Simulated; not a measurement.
# ScIr3C (Pm-3m): following an unstable mode, part 3 of 3

Wanted: the energy along a soft mode of ScIr3C (Pm-3m) and the structure at the end.

DFT PBEsol, scalar-relativistic, plane waves, PAW; PAW set soft_1.

So far. Step 5 (Energy along the mode, all amplitudes (two of the runs …): The lowest of the steps tried is the last one, at 0.6 Å, 183 meV/atom below the parent; the bottom of the well need not coincide with a step. Step 7 (The new phase in its own primitive cell): The largest force component left is 0.19 meV/Å and the pressure is 0.000 GPa, within the tolerances set. The cell now holds 16.08 Å³/atom. The relaxed cell has a = 7.221, c = 5.342 Å (conventional setting).

## Step 8: Modes of the new phase, k-mesh 9×9×9

A relaxed structure may still be a saddle point, so its zone-centre modes are computed. No field response is asked, since the mesh shows no gap.

Contents of input.yaml:

```yaml
crystal:
  lattice:
    - [3.6103677594, 2.0844467978, 1.780640005]
    - [-3.6103677594, 2.0844467978, 1.780640005]
    - [0.0, -4.1688935955, 1.7806400051]
  atoms:
    - { symbol: Sc, position: [0.8119351676, 0.8119351676, 0.8119351676] }
    - { symbol: Ir, position: [0.1040058477, 0.1040058477, 0.4857147581] }
    - { symbol: Ir, position: [0.4857147581, 0.1040058477, 0.1040058477] }
    - { symbol: Ir, position: [0.1040058477, 0.4857147581, 0.1040058477] }
    - { symbol: C, position: [0.4231056618, 0.4231056618, 0.4231056618] }
kpoints:
  mp_grid: { grid: [9, 9, 9] }
hamiltonian:
  xc: pbesol
  pseudopotentials: { kind: paw, paw: { folder: soft_1 }, xc_functional: pbe }
scf:
  occupations: { method: methfessel_paxton, width: 0.2 }
output:
  eigenvalues: true
phonons:
  method: dfpt
```

Command:

```bash
> dft run input.yaml --threads 4 --pin off --max-ram 10240MiB --backend cpu --events-out ev --progress --plain --runs-dir out
```

Numbers of over 12 decimals in the logs are rounded to 6 here.

Output:

```text
zone centre: on kpoints.mp_grid the ground state, and the responses unless they are solved on pairs of k-points, stand on 205 of the mesh's 729 k-points, reduced under 2 symmetry operations, with k and −k counted as one. Each operation leaves every solved displacement unchanged or reverses it
[...]
Crystal: 5 atoms, lattice volume = 80.403 Å³
Basis set: ecut = 420 eV, 1565 PW (Γ), exchange–correlation on 64×64×64 points (8 copies of the dense FFT grid, shifted against one another)
Bands: 40, of which v1, the nominal top of the filled ones, is band 33 counted from 1 (32 counted from 0)
Symmetry: 6 space group operations
k-points: 205 of 729 (irreducible under 2 space group operations, time reversal used)
[...]
SCF iter   1: F=—  HF=-37759.770990 eV  |F-HF|=—  |Δ(HF+E_count)|=         —  Δρ=1.28e-1  dr2=2.64e1  ethr=3.10e-3  ⟨swp⟩=5.0  Hψ=26368  notcnv=0
[...]
SCF iter  12: F=-37756.680001 eV  HF=-37756.680001 eV  |F-HF|=1.46e-11  |Δ(HF+E_count)|=  7.28e-12  S|Δr|=    0.00e0  Δρ=5.67e-8  dr2=3.91e-12  ethr=1.00e-12  ⟨swp⟩=10.8  Hψ=37176  notcnv=0
[...]
SCF 1 converged in 12 iterations: F = -37756.680001 eV  dr2 = 3.91e-12
[...]
DFPT response loops at Γ: preconditioner auto → Kerker (q_TF=auto, 2.640 Å⁻¹) (partly filled bands, converged f_vac=0.000); β = 1.00, the filter's whole step (`scf.mixing.beta` (0.50) is not read by the response loops under this deck's `scf.mixing.preconditioner`; to damp them name `kerker` or `kerker_dos`, under which they read `scf.mixing.beta`, and type it under 1.00, their step now; both keys bind the ground state too); Broyden in place of MSR1
SCF converged after 12 iterations
[...]
Free energy (F): -37756.680001 eV
[...]
Internal energy: -37756.680530 eV  (E = F + TS)
E sigma→0 (E₀):  -37756.680133 eV
Entropy (-TS):   0.000529 eV (0.106 meV/atom)
Fermi energy:    16.009140 eV
[...]
--- Band table (eV; the first three rows and the last of 205) ---
  k-point 0: bands = [... 29 lower, 14.6461, 14.7019, 15.4075, 16.4430, 16.4430, 16.9443, 17.9022, 18.8624, ... 3 higher]
  k-point 1: bands = [... 29 lower, 14.7137, 14.7180, 15.4444, 16.4303, 16.4796, 17.0984, 17.8056, 18.8391, ... 3 higher]
  k-point 2: bands = [... 29 lower, 14.6165, 14.7728, 15.6058, 16.3855, 16.3907, 17.5766, 17.5853, 18.7908, ... 3 higher]
  k-point 204: bands = [... 29 lower, 14.2995, 14.7518, 15.0805, 15.0820, 15.1906, 16.0299, 18.4105, 18.4597, ... 3 higher]
--- Phonons (Γ-DFPT): 7 representative perturbations + reference, on 205 of 729 k-points (Σ response iterations 24) ---
  k mesh reduced under 2 symmetry operations, with k and −k counted as one. Each operation leaves every solved displacement unchanged or reverses it
  ASR residual: 3.319e-5 → 0.000e0 eV/Å²; symmetrization residual: 2.570e-6 eV/Å²
  ASR residual per site (eV/Å²): 2.53e-5 1.07e-5 9.52e-6 9.52e-6 3.32e-5
[...]
non-analytic LO–TO correction: not included (Born effective charges unavailable; polar crystals: no LO–TO splitting at Γ)
```

It took 2 min on 4 threads of Intel Xeon Platinum 8488C (Sapphire Rapids), shared host; peak memory 2.1 GiB.

Numbers from this step:

```yaml
sum_rule_residual_before_enforcement: 3.32e-5 eV/Å²
point_group: 3m
highest_optical_mode_at_the_zone_centre_no_lo_to_term: 811.9 cm⁻¹
lowest_optical_zone_centre_mode: 18.53 cm⁻¹
```

Patterns of degenerate modes are one choice out of their space. Modes at Γ, with each element's share of the kinetic energy:

```csv
mode,frequency (cm⁻¹),symmetry,Sc %,Ir %,C %
1,0.0,acoustic,7,91,2
2,0.0,acoustic,7,91,2
3,0.0,acoustic,7,91,2
4,18.5,E,12,87,1
5,18.5,E,12,87,1
6,62.6,A2,0,100,0
7,77.9,E,9,86,5
8,77.9,E,9,86,5
9,145.0,A1,13,83,4
10,192.2,E,72,28,1
11,192.2,E,72,28,1
12,285.7,A1,76,23,1
13,566.3,E,0,8,92
14,566.3,E,0,8,92
15,811.9,A1,4,3,93
```

Displacements in mode 5 (18.5 cm⁻¹), the largest set to 1:
```
Sc1 -0.07 -1.00  0.00
Ir2  0.02 -0.18  1.00
Ir3 -0.22  0.18 -0.56
Ir4  0.21  0.21 -0.43
C5   0.03  0.47  0.00
```

Displacements in mode 14 (566.3 cm⁻¹), the largest set to 1:
```
Sc1  0.00  0.00  0.00
Ir2  0.00 -0.05 -0.03
Ir3 -0.03 -0.01  0.02
Ir4  0.02 -0.01  0.02
C5   0.00  1.00  0.00
```

Before it was imposed, the acoustic sum rule was missed by 3.3e-5 eV/Å². Small misses are needed for a sound result but don't prove that mesh and cutoff are converged. The lowest optical mode is real, 18.5 cm⁻¹.

## Step 9: Summary of results

- unstable mode of the parent: q = (0, 0, 0), 340i cm⁻¹
- depth at the lowest point sampled: 183 meV/atom
- largest atomic shift at that point: 0.6 Å
- space group reached (within 0.01 Å): R3m
- energy gained over the parent (first relaxation, on the mesh of the frozen mode): 2585 meV/atom
- volume per atom, phase reached: 16.1 Å³
- lowest optical zone-centre mode, phase reached: 18.5 cm⁻¹
- highest optical mode at the zone centre (no LO-TO term), phase reached: 812 cm⁻¹

In words: From this start the structure relaxes into R3m, 2585 meV/atom below the parent. At the parent's cell the well is 182.9 meV/atom deep on the steps tried, with its lowest point at a shift of 0.6 Å. That is the last step tried, so the steps alone don't bracket the bottom of the well. Relaxing atoms and cell changes the gain by +2401.79 meV/atom against the lowest step (energies at zero smearing). Most of the total comes from this relaxation. The frozen pattern makes up only 10 % of the final shifts of the atoms, so other modes or strain give most of the change. The new phase has no imaginary mode at the zone centre of its cell; other wavevectors were not checked. Of the 2 patterns followed to their end from this parent, this one reaches the lowest energy. Each path keeps the symmetry of its pattern, so a lower phase may lie along a pattern not tried. With no gap, or one that is small against the smearing, the frequencies hang on the k mesh and the smearing, most of all near Kohn anomalies. Spin-orbit coupling is left out, which can matter for the heavy elements here. The PAW files were made for PBE and serve the other functionals too.

[Logs are printed without paths, hosts, clocks, repeated set-up lines and the standing remarks that a program may print on its own settings, such as how far it seeks lower states.]

[Hosts, paths, dates, database ids (printed as entryN), source tags and the programs' standing remarks are cut or masked in the printed files.]
